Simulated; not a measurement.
# How many bands does the GW gap of KMgH3 (Pm-3m) need?, part 2 of 2

Aim: see how the G0W0 gap of KMgH3 (Pm-3m) on LDA moves with empty bands and screening cutoff, and what each rung costs.

G0W0 on LDA, plane waves, PAW. Known limits of the many-body steps: not at the basis limit; coarse k mesh.

So far. Step 4 (418 empty bands, screening to 200 eV): Against the run with 4×4×4 mesh, 194 empty bands, screening to 120 eV, the gap moves by +0.09 eV.

## (5) Changing the frequency model: 4×4×4 mesh, 194 empty bands, screening to 120 eV, plasmon pole

A plasmon pole stands in for the full frequency dependence of the screening; this run shows what that costs in accuracy. Bands and cutoff differ from the step before, so it is read against an earlier run that matches them.

input.yaml reads:

```yaml
crystal:
  lattice:
    - [4.025, 0.0, 0.0]
    - [0.0, 4.025, 0.0]
    - [0.0, 0.0, 4.025]
  atoms:
    - { symbol: K, position: [0.0, 0.0, 0.0] }
    - { symbol: Mg, position: [0.5, 0.5, 0.5] }
    - { symbol: H, position: [0.0, 0.5, 0.5] }
    - { symbol: H, position: [0.5, 0.0, 0.5] }
    - { symbol: H, position: [0.5, 0.5, 0.0] }
kpoints:
  mp_grid: { grid: [4, 4, 4] }
hamiltonian:
  xc: lda
scf:
  occupations: { method: fixed }
gw:
  n_empty_bands: 194
  ecut_chi: 120
  qp_bands: [v2, c2]
  qp_kpoints: band_edges
  screening: { model: godby_needs }
```

Run with:

```sh
> dft run input.yaml --threads 3 --pin off --max-ram 92160MiB --backend cuda --events-out ev --progress --plain --runs-dir out --devices 1 --max-vram 13GiB
```

Numbers of over 12 decimals in the logs are rounded to 6 here.

The program printed:

```text
GPUs: using 1 of 1 available (devices: 1).
[...]
GPU FFT provider: cuFFT
GPU libraries: cuBLAS 13.8.2, cuFFT 12.4.0, cuSOLVER 12.3.4
Crystal: 5 atoms, lattice volume = 65.208 Å³
Basis set: ecut = 420 eV, 1309 PW (Γ)
Bands: 16, of which v1, the nominal top of the filled ones, is band 11 counted from 1 (10 counted from 0)
Symmetry: 48 space group operations
[...]
k-points: 10 of 64
[...]
1    13      8.2559    -4.8110    -4.0465    -9.9117  0.8156     9.3196     9.3100  root
[...]
9    10      0.8149   -14.5659     2.4821   -10.6111  0.7763    -0.6778    -0.6578  root
     9    11      0.8149   -14.5659     2.4821   -10.6111  0.7763    -0.6778    -0.6578  root
     9    12      5.0317    -5.8914    -3.5033   -10.2290  0.8183     5.8704     5.8659  root
     9    13      8.3310    -4.4530    -3.9675    -9.2929  0.8163     9.2104     9.2034  root
[key lines of the parts left out:]
SCF converged after 6 iterations
Free energy (F): -3446.284725 eV
Fermi energy:    2.974988 eV
```

Wall time 12 s (1 × NVIDIA H100 80GB HBM3 (shared by 6 runs) with 3 threads of AMD EPYC 7R13 (Zen 3), shared host); peak memory 1.2 GiB; 11 s of CPU time.

This step gave:

```yaml
bands_summed: 205
plasmon_pole_fit_frequency: 21.57 eV
rpa_eps_infinity_on_this_mesh_eigenvalues: 3.566, 3.566, 3.566
plane_waves_in_the_screening_matrix: 179
g0w0_gap_on_the_mesh: 4.316 eV
k_of_the_valence_top: 0, 0, -0.5
k_of_the_conduction_bottom: -0.5, -0.5, -0.5
starting_gap_on_the_mesh: 2.057 eV
least_direct_g0w0_gap_on_the_computed_points: 6.524 eV
```

Against the run with 4×4×4 mesh, 194 empty bands, screening to 120 eV, the gap moves by +0.02 eV.

## (6) Changing the files: 4×4×4 mesh, 194 empty bands, screening to 120 eV, hard PAW files

Other atomic data (hard PAW) test the pseudisation: the cutoff goes from 420 to 800 eV, with the same valence electrons.

input.yaml, as its differences from that of step 5:

```diff
@@ -15,2 +15,3 @@
   xc: lda
+  pseudopotentials: { kind: paw, source: dft }
 scf:
@@ -22,2 +23,2 @@
   qp_kpoints: band_edges
-  screening: { model: godby_needs }
+  screening: { model: contour_deformation }
```

The program printed:

```text
GPUs: using 1 of 1 available (devices: 1).
[...]
GPU FFT provider: cuFFT
GPU libraries: cuBLAS 13.8.2, cuFFT 12.4.0, cuSOLVER 12.3.4
Crystal: 5 atoms, lattice volume = 65.208 Å³
Basis set: ecut = 800 eV, 3407 PW (Γ)
Bands: 16, of which v1, the nominal top of the filled ones, is band 11 counted from 1 (10 counted from 0)
Symmetry: 48 space group operations
[...]
k-points: 10 of 64
[...]
1    13      8.2356    -4.8331    -4.0881    -9.9395  0.7965     9.2702     9.2539  root
[...]
9    10      0.7938   -14.5702     2.6042   -10.6161  0.7430    -0.5974    -0.5560  root
     9    11      0.7938   -14.5702     2.6042   -10.6161  0.7430    -0.5974    -0.5560  root
     9    12      5.0115    -5.8750    -3.4753   -10.2058  0.8074     5.8747     5.8670  root
     9    13      8.3104    -4.4477    -3.9978    -9.2827  0.7988     9.1590     9.1475  root
[key lines of the parts left out:]
SCF converged after 7 iterations
Free energy (F): -3446.131044 eV
Fermi energy:    2.953250 eV
```

It took 14 s on 1 × NVIDIA H100 80GB HBM3 (shared by 6 runs) with 3 threads; peak memory 1.2 GiB; 9.6 s of CPU time.

This step gave:

| Property | Result |
| --- | --- |
| bands summed | 205 |
| RPA ε∞ on this mesh (eigenvalues) | 3.566, 3.566, 3.566 |
| plane waves in the screening matrix | 179 |
| G0W0 gap on the mesh | 4.295 eV |
| k of the valence top | 0, 0, -0.5 |
| k of the conduction bottom | -0.5, -0.5, -0.5 |
| starting gap on the mesh | 2.058 eV |
| least direct G0W0 gap on the computed points | 6.423 eV |

Against the run with 4×4×4 mesh, 194 empty bands, screening to 120 eV, the gap moves by +0.001 eV.

## (7) Side by side

Times are wall times on 1 × NVIDIA H100 80GB HBM3 (shared by 6 runs) with 3 threads of AMD EPYC 7R13 (Zen 3), shared host, good to a factor of about two.

| mesh | files | frequency | bands summed | cutoff (eV) | start (eV) | G0W0 (eV) | time | host memory (GiB) |
| --- | --- | --- | --- | --- | --- | --- | --- | --- |
| 4×4×4 | default PAW | contour deformation | 79 | 60 | 2.057 | 4.143 | 4.1 s | 0.99 |
| 4×4×4 | default PAW | contour deformation | 205 | 120 | 2.057 | 4.294 | 6.9 s | 1.1 |
| 4×4×4 | default PAW | contour deformation | 429 | 200 | 2.057 | 4.381 | 14 s | 1.4 |
| 4×4×4 | default PAW | plasmon pole | 205 | 120 | 2.057 | 4.316 | 12 s | 1.2 |
| 4×4×4 | hard PAW | contour deformation | 205 | 120 | 2.058 | 4.295 | 14 s | 1.2 |

The parts of the quasiparticle energy at the two band edges (eV; QP = start + Σx + Σc − Vxc):

| run | edge | start | Σx | Σc | Vxc | Z | QP |
| --- | --- | --- | --- | --- | --- | --- | --- |
| 79 bands | valence top | 2.98 | -14.32 | 2.21 | -11.03 | 0.77 | 1.89 |
| 79 bands | conduction bottom | 5.03 | -5.89 | -3.33 | -10.23 | 0.81 | 6.04 |
| 205 bands | valence top | 2.98 | -14.32 | 1.91 | -11.03 | 0.77 | 1.60 |
| 205 bands | conduction bottom | 5.03 | -5.89 | -3.48 | -10.23 | 0.81 | 5.89 |
| 429 bands | valence top | 2.98 | -14.32 | 1.80 | -11.03 | 0.77 | 1.48 |
| 429 bands | conduction bottom | 5.03 | -5.89 | -3.50 | -10.23 | 0.81 | 5.86 |

## (8) Summary of results

```json
{"79 bands, 60 eV": "4.143 eV", "205 bands, 120 eV": "4.294 eV", "429 bands, 200 eV": "4.381 eV", "estimated limit in bands and cutoff": "4.46 eV", "mesh and start": "4×4×4, LDA"}
```

In words: A line in one over the bands through the two highest rungs gives 4.46 eV, +0.08 eV from the top rung; the pair below gives 4.39 eV, so the estimate is still climbing. The rungs stand 0.32 eV (79 bands), 0.17 eV (205 bands) and 0.08 eV (429 bands) from it. From 79 to 429 bands the gap moves by +0.24 eV while the time grows 3.4-fold. Σc changes by −0.41 eV at the valence top and −0.17 eV at the conduction bottom, so the valence edge carries most of the change. The plasmon-pole model gives +0.02 eV against contour deformation, 1 % of the correction (the least direct gap moves by +0.10 eV), and saved no time in this program. Hard PAW files move the gap by +0.001 eV at equal bands and cutoff, +0.001 eV of it in the start. The cheapest rung within 0.1 eV of this estimate is that with 429 bands (14 s). The 4×4×4 mesh is coarse for this cell (its supercell is 16 Å along the shortest edge). The RPA ε∞ on it, from the LDA start, is 3.57; such meshes misread the long-range screening, most where the gap is narrow. This is the ideal cubic cell; many perovskites, halides above all, are cubic only on average, and local tilts or off-centring can widen the gap.

[Paths, hosts, dates, memory and timing lines, banners, echoed tables and standing remarks are left out of the program output.]

[Logs are printed without paths, hosts, clocks, repeated set-up lines and the standing remarks that a program may print on its own settings, such as how far it seeks lower states.]

[Runs of the session that timed out or met a known fault of the program may be left out.]

[Cells called generated may have been cut or substituted from an entry of the Crystallography Open Database or the Materials Project.]

[Hosts, paths, dates, database ids (printed as entryN), source tags and the programs' standing remarks are cut or masked in the printed files.]
